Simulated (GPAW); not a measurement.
**Optical spectrum of GaN, level by level**

Aim: to see which settings the spectrum of GaN depends on, and what each costs.

Main program and level: GPAW 26.7.0; DFT, PBE, plane-wave PAW (GPAW data sets), scalar-relativistic, RPA, optical limit.

Most raw output is cut from this account.

### 1. The starting structure

Symmetry: F-43m, No. 216, cubic system. Conventional cell: a = 4.507 Å, b = 4.507 Å, c = 4.507 Å, α = 90.00°, β = 90.00°, γ = 90.00°. Nearest to Ga lie 4 N at 1.95 Å. Nearest to N lie 4 Ga at 1.95 Å. Farther neighbours and most contacts between anions are not listed.

As a file:

```xyz
2
Lattice="0.0000 2.2535 2.2535 2.2535 0.0000 2.2535 2.2535 2.2535 0.0000" Properties=species:S:1:pos:R:3 pbc="T T T"
Ga    0.0000    0.0000    0.0000
N     1.1268    1.1268    1.1268
```

### 2. Bands for the response

The response needs many more empty bands than the density does.

This step: DFT, PBE, plane-wave PAW (GPAW data sets), scalar-relativistic, bands at fixed density (GPAW 26.7.0).

File nscf.py:

```python
from ase.dft.bandgap import bandgap
from gpaw import GPAW, FermiDirac

calc = GPAW('gs.gpw').fixed_density(kpts={'size': (16, 16, 16), 'gamma': True}, nbands=26, convergence={'bands': 20},
                                    occupations=FermiDirac(0.001), txt='nscf.txt')
print('gap (eV)', bandgap(calc, output=None)[0])
print('direct gap (eV)', bandgap(calc, direct=True, output=None)[0])
print('top band over the Fermi level (eV)', min(calc.get_eigenvalues(kpt=k)[19] for k in range(len(calc.get_ibz_k_points()))) - calc.get_fermi_level())
calc.write('full.gpw', mode='all')
```

Run with:

```console
$ OMP_NUM_THREADS=1 python nscf.py
```

Elapsed: 30 s, on 1 thread of Arm Neoverse V2, shared host; peak memory 0.19 GiB.

This step gave:

- gap on the k-mesh: 1.764 eV
- direct gap on the mesh: 1.764 eV

### 3. Dielectric function, RPA

Transitions between filled and empty bands, summed over the zone, give the optical response, so mesh, band count and broadening shape it.

The induced potential is part of this response.

This step: DFT, PBE, plane-wave PAW (GPAW data sets), scalar-relativistic, RPA, optical limit (GPAW 26.7.0).

File df.py:

```python
from gpaw.response.df import DielectricFunction

df = DielectricFunction('full.gpw', frequencies={'type': 'nonlinear', 'domega0': 0.03, 'omega2': 8},
                        ecut=70,
                        eta=0.12,
                        nbands=20,
                        txt='df.txt')
for direction in ['x']:
    df.get_dielectric_function(xc='RPA', direction=direction, filename=f'df_{direction}.csv')
```

Run with:

```console
$ OMP_NUM_THREADS=1 python df.py
```

Run time: 5 s. Hardware: 1 thread; peak memory 0.21 GiB.

This step gave:

* electronic dielectric constant ε∞, mean over x, y and z (by symmetry where fewer were run): 5.649
* main peak of Im epsilon, first axis: 7.325 eV

Values under the direct gap are tails of Lorentzian lines. The Im ε, E ∥ x by photon energy; read off at these points:

```csv
photon energy (eV),"Im ε, E ∥ x"
0.000,0
0.250,0.0106
0.500,0.0222
0.750,0.0361
1.000,0.0552
1.250,0.0876
1.500,0.174
1.750,0.586
2.000,0.489
2.250,1.57
2.500,1.22
2.750,1.37
3.000,1.67
3.139,2.31
3.250,1.97
3.500,1.51
3.750,1.79
4.000,2.30
4.250,2.03
4.500,2.39
4.750,2.31
5.000,2.81
5.250,3.48
5.500,3.54
5.750,4.95
6.000,5.73
6.250,5.80
6.500,7.71
6.548,7.90
6.750,7.12
7.000,6.95
7.250,8.05
7.323,8.21
7.500,8.19
7.750,6.00
8.000,5.17
8.250,4.15
8.500,3.58
8.750,3.51
9.000,4.87
9.218,5.85
9.250,5.80
9.500,5.63
9.750,5.57
10.000,5.14
10.250,4.13
10.500,4.20
10.750,3.92
11.000,3.85
11.250,4.14
11.500,5.09
11.750,5.69
11.788,5.76
12.000,5.39
12.250,4.18
12.500,4.28
12.750,4.03
13.000,2.77
13.250,2.42
13.500,2.55
13.750,2.39
```

### 4. Scissors of 2 eV

A scissors shift moves all empty bands up rigidly, as a cheap stand-in for the quasiparticle correction.

df.py: that of step 3 with these lines changed.

```diff
@@ -6,2 +6,3 @@
                         nbands=20,
+                        eshift=2,
                         txt='df.txt')
```

Run with:

```console
$ OMP_NUM_THREADS=1 python df.py
```

It took 5.1 s on 1 thread; peak memory 0.21 GiB.

This step gave:

```
electronic dielectric constant ε∞, mean over x, y and z (by symmetry where fewer were run) : 4.576
main peak of Im epsilon, first axis                                                        : 9.466 eV
```

The Im ε has structure finer than the step of the table below, so its rows give means over 0.5 eV, whole bins alone (the curve runs from 0 to 14.0 eV). Peaks (eV: height): base run 6.55: 7.90, 7.32: 8.21, 9.22: 5.85, 11.79: 5.76; scissors of 2 eV 9.48: 8.23, 11.18: 5.89.

The runs together. The Im ε by photon energy; means over each step:

```csv
photon energy (eV),base run,scissors of 2 eV
0.5,0.0225,0.00625
1.0,0.0573,0.0130
1.5,0.234,0.0209
2.0,0.734,0.0312
2.5,1.26,0.0465
3.0,1.74,0.0765
3.5,1.50,0.250
4.0,2.18,0.750
4.5,2.22,1.27
5.0,2.85,1.75
5.5,3.74,1.52
6.0,5.57,2.18
6.5,7.06,2.23
7.0,7.25,2.86
7.5,7.65,3.76
8.0,5.25,5.59
8.5,3.62,7.09
9.0,4.81,7.29
9.5,5.60,7.69
10.0,5.03,5.27
10.5,4.11,3.65
11.0,3.90,4.82
11.5,5.01,5.62
12.0,5.20,5.05
12.5,4.17,4.13
13.0,2.99,3.92
13.5,2.51,5.03
```

ε∞ goes from 5.65 to 4.58 and the main peak goes from 7.33 to 9.47 eV, at about the same cost with the bands' step included (this step alone took 5.1 s, against 5 s).

### 5. Scissors of 3 eV

The gap is opened by hand; the transitions move up and the static response falls.

df.py: that of step 4 with these lines changed.

```diff
@@ -6,3 +6,3 @@
                         nbands=20,
-                        eshift=2,
+                        eshift=3,
                         txt='df.txt')
```

Run with:

```console
$ OMP_NUM_THREADS=1 python df.py
```

Elapsed: 5 s, on 1 thread; peak memory 0.21 GiB.

Read-outs, printed or worked out from the files:

- electronic dielectric constant ε∞, mean over x, y and z (by symmetry where fewer were run): 4.229
- main peak of Im epsilon, first axis: 10.46 eV

The Im ε has structure finer than the step of the table below, so its rows give means over 0.5 eV, whole bins alone (the curve runs from 0 to 14.0 eV). Peaks (eV: height): base run 6.55: 7.90, 7.32: 8.21, 9.22: 5.85, 11.79: 5.76; scissors of 3 eV 9.55: 7.93, 10.45: 8.24, 12.18: 5.89.

The runs together. The Im ε by photon energy; means over each step:

```csv
photon energy (eV),base run,scissors of 3 eV
0.5,0.0225,0.00416
1.0,0.0573,0.00854
1.5,0.234,0.0134
2.0,0.734,0.0190
2.5,1.26,0.0261
3.0,1.74,0.0357
3.5,1.50,0.0504
4.0,2.18,0.0800
4.5,2.22,0.253
5.0,2.85,0.752
5.5,3.74,1.27
6.0,5.57,1.75
6.5,7.06,1.52
7.0,7.25,2.19
7.5,7.65,2.23
8.0,5.25,2.87
8.5,3.62,3.76
9.0,4.81,5.59
9.5,5.60,7.10
10.0,5.03,7.30
10.5,4.11,7.69
11.0,3.90,5.29
11.5,5.01,3.66
12.0,5.20,4.83
12.5,4.17,5.63
13.0,2.99,5.06
13.5,2.51,4.13
```

ε∞ goes from 5.65 to 4.23 and the main peak goes from 7.33 to 10.5 eV, at about the same cost with the bands' step included (this step alone took 5 s, against 5 s).

### 6. ALDA kernel

The adiabatic LDA kernel adds short-range exchange and correlation to the response; in crystals it binds no excitons.

This step: DFT, PBE, plane-wave PAW (GPAW data sets), scalar-relativistic, linear-response TDDFT with the ALDA kernel, optical limit (GPAW 26.7.0).

File df.py:

```python
from gpaw.response.df import DielectricFunction

df = DielectricFunction('full.gpw', frequencies={'type': 'nonlinear', 'domega0': 0.03, 'omega2': 8},
                        ecut=70,
                        eta=0.12,
                        nbands=20,
                        txt='df.txt')
for direction in ['x']:
    df.get_dielectric_function(xc='ALDA', direction=direction, filename=f'df_{direction}.csv')
```

Run with:

```console
$ OMP_NUM_THREADS=1 python df.py
```

Wall time 5.7 s (1 thread); peak memory 0.4 GiB.

Numbers from this step:

* electronic dielectric constant ε∞, mean over x, y and z (by symmetry where fewer were run): 5.896
* main peak of Im epsilon, first axis: 6.524 eV

The Im ε has structure finer than the step of the table below, so its rows give means over 0.5 eV, whole bins alone (the curve runs from 0 to 14.0 eV). Peaks (eV: height): base run 6.55: 7.90, 7.32: 8.21, 9.22: 5.85, 11.79: 5.76; ALDA kernel 6.55: 8.70, 7.27: 8.38, 9.15: 6.23, 11.79: 5.94.

The runs together. The Im ε by photon energy; means over each step:

```csv
photon energy (eV),base run,ALDA kernel
0.5,0.0225,0.0242
1.0,0.0573,0.0615
1.5,0.234,0.248
2.0,0.734,0.780
2.5,1.26,1.35
3.0,1.74,1.89
3.5,1.50,1.64
4.0,2.18,2.42
4.5,2.22,2.49
5.0,2.85,3.26
5.5,3.74,4.31
6.0,5.57,6.38
6.5,7.06,7.87
7.0,7.25,7.66
7.5,7.65,7.48
8.0,5.25,5.02
8.5,3.62,3.50
9.0,4.81,5.07
9.5,5.60,5.89
10.0,5.03,5.13
10.5,4.11,4.17
11.0,3.90,4.08
11.5,5.01,5.30
12.0,5.20,5.21
12.5,4.17,4.08
13.0,2.99,2.85
13.5,2.51,2.42
```

ε∞ goes from 5.65 to 5.90 and the main peak, at 7.33 eV before, now lies at 6.52 eV (another peak of like height takes the lead), at about the same cost with the bands' step included (this step alone took 5.7 s, against 5 s).

### 7. ALDA kernel with scissors of 0.5 eV

ALDA on top of RPA lets exchange and correlation respond too.

df.py: that of step 6 with these lines changed.

```diff
@@ -6,2 +6,3 @@
                         nbands=20,
+                        eshift=0.5,
                         txt='df.txt')
```

Run with:

```console
$ OMP_NUM_THREADS=1 python df.py
```

Elapsed: 5.7 s, on 1 thread; peak memory 0.4 GiB.

This step gave:

```
electronic dielectric constant ε∞, mean over x, y and z (by symmetry where fewer were run) : 5.525
main peak of Im epsilon, first axis                                                        : 7.025 eV
```

The Im ε has structure finer than the step of the table below, so its rows give means over 0.5 eV, whole bins alone (the curve runs from 0 to 14.0 eV). Peaks (eV: height): base run 6.55: 7.90, 7.32: 8.21, 9.22: 5.85, 11.79: 5.76; ALDA kernel with scissors of 0.5 eV 7.04: 8.69, 7.79: 8.34, 9.68: 6.26, 12.26: 5.94.

The runs together. Table of Im ε by photon energy; means over each step:

```csv
photon energy (eV),base run,ALDA kernel with scissors of 0.5 eV
0.5,0.0225,0.0158
1.0,0.0573,0.0355
1.5,0.234,0.0700
2.0,0.734,0.254
2.5,1.26,0.784
3.0,1.74,1.35
3.5,1.50,1.89
4.0,2.18,1.64
4.5,2.22,2.42
5.0,2.85,2.49
5.5,3.74,3.26
6.0,5.57,4.31
6.5,7.06,6.37
7.0,7.25,7.87
7.5,7.65,7.66
8.0,5.25,7.48
8.5,3.62,5.02
9.0,4.81,3.51
9.5,5.60,5.08
10.0,5.03,5.89
10.5,4.11,5.13
11.0,3.90,4.18
11.5,5.01,4.09
12.0,5.20,5.31
12.5,4.17,5.22
13.0,2.99,4.09
13.5,2.51,2.86
```

ε∞ goes from 5.65 to 5.52 and the main peak goes from 7.33 to 7.02 eV, at about the same cost with the bands' step included (this step alone took 5.7 s, against 5 s). Kernel and scissors change together here, so their effects are mixed.

### 8. ALDA kernel with scissors of 1 eV

df.py: that of step 7 with these lines changed.

```diff
@@ -6,3 +6,3 @@
                         nbands=20,
-                        eshift=0.5,
+                        eshift=1,
                         txt='df.txt')
```

Run with:

```console
$ OMP_NUM_THREADS=1 python df.py
```

Elapsed: 5.7 s, on 1 thread; peak memory 0.4 GiB.

Read-outs, printed or worked out from the files:

| Item | Value |
| --- | --- |
| electronic dielectric constant ε∞, mean over x, y and z (by symmetry where fewer were run) | 5.218 |
| main peak of Im epsilon, first axis | 7.527 eV |

The Im ε has structure finer than the step of the table below, so its rows give means over 0.5 eV, whole bins alone (the curve runs from 0 to 14.0 eV). Peaks (eV: height): base run 6.55: 7.90, 7.32: 8.21, 9.22: 5.85, 11.79: 5.76; ALDA kernel with scissors of 1 eV 4.16: 2.53, 7.55: 8.68, 8.27: 8.38, 10.17: 6.24, 12.75: 5.94.

The runs together. Im ε against photon energy; means over each step:

```csv
photon energy (eV),base run,ALDA kernel with scissors of 1 eV
0.5,0.0225,0.0113
1.0,0.0573,0.0243
1.5,0.234,0.0422
2.0,0.734,0.0753
2.5,1.26,0.258
3.0,1.74,0.788
3.5,1.50,1.35
4.0,2.18,1.89
4.5,2.22,1.64
5.0,2.85,2.41
5.5,3.74,2.49
6.0,5.57,3.26
6.5,7.06,4.31
7.0,7.25,6.37
7.5,7.65,7.87
8.0,5.25,7.65
8.5,3.62,7.48
9.0,4.81,5.02
9.5,5.60,3.51
10.0,5.03,5.08
10.5,4.11,5.89
11.0,3.90,5.14
11.5,5.01,4.18
12.0,5.20,4.09
12.5,4.17,5.31
13.0,2.99,5.23
13.5,2.51,4.09
```

ε∞ goes from 5.65 to 5.22 and the main peak goes from 7.33 to 7.53 eV, at about the same cost with the bands' step included (this step alone took 5.7 s, against 5 s). Kernel and scissors change together here, so their effects are mixed.

### 9. Runs side by side

Times include the step that made the bands; memory is that of the last step alone.

Times are for 1 thread of Arm Neoverse V2, shared host. The runs compared:

```csv
no.,run,"electronic dielectric constant ε∞, mean over x, y and z (by symmetry where fewer were run)","main peak of Im epsilon, first axis (eV)",time,memory (GiB)
1,"dielectric function, RPA",5.649,7.325,35 s,0.21
2,scissors of 2 eV,4.576,9.466,35 s,0.21
3,scissors of 3 eV,4.229,10.46,35 s,0.21
4,ALDA kernel,5.896,6.524,36 s,0.4
5,ALDA kernel with scissors of 0.5 eV,5.525,7.025,36 s,0.4
6,ALDA kernel with scissors of 1 eV,5.218,7.527,36 s,0.4
```

### 10. What came out

```yaml
electronic_dielectric_constant_eps_infinity_mean_over_x_y_and_z_by_symmetry_where_fewer_were_run_rpa: 5.65
main_peak_of_im_epsilon_first_axis: 7.33 eV
```

In words: ε∞ moves most in “scissors of 3 eV” (-25 %), “scissors of 2 eV” (-19 %) and “ALDA kernel with scissors of 1 eV” (-8 %). On the mesh the gap is 1.76 eV and the least direct gap 1.76 eV. Across the runs of step 9 the electronic dielectric constant ε∞, mean over x, y and z (by symmetry where fewer were run) runs from 4.23 (scissors of 3 eV) to 5.90 (ALDA kernel). In the base spectrum excitons and phonon-assisted transitions are missing; PBE gaps are as a rule too small, which pulls the onset down and ε∞ up. The sum runs over mesh points, so small or evenly spaced maxima can still be ripples of the mesh.

[Machine, clock and banner lines and Python warnings are left out of the logs.]

[Logs are printed without paths, hosts, clocks, repeated set-up lines and the standing remarks that a program may print on its own settings, such as how far it seeks lower states.]

[Hosts, paths, dates, database ids (printed as entryN), source tags and the programs' standing remarks are cut or masked in the printed files.]
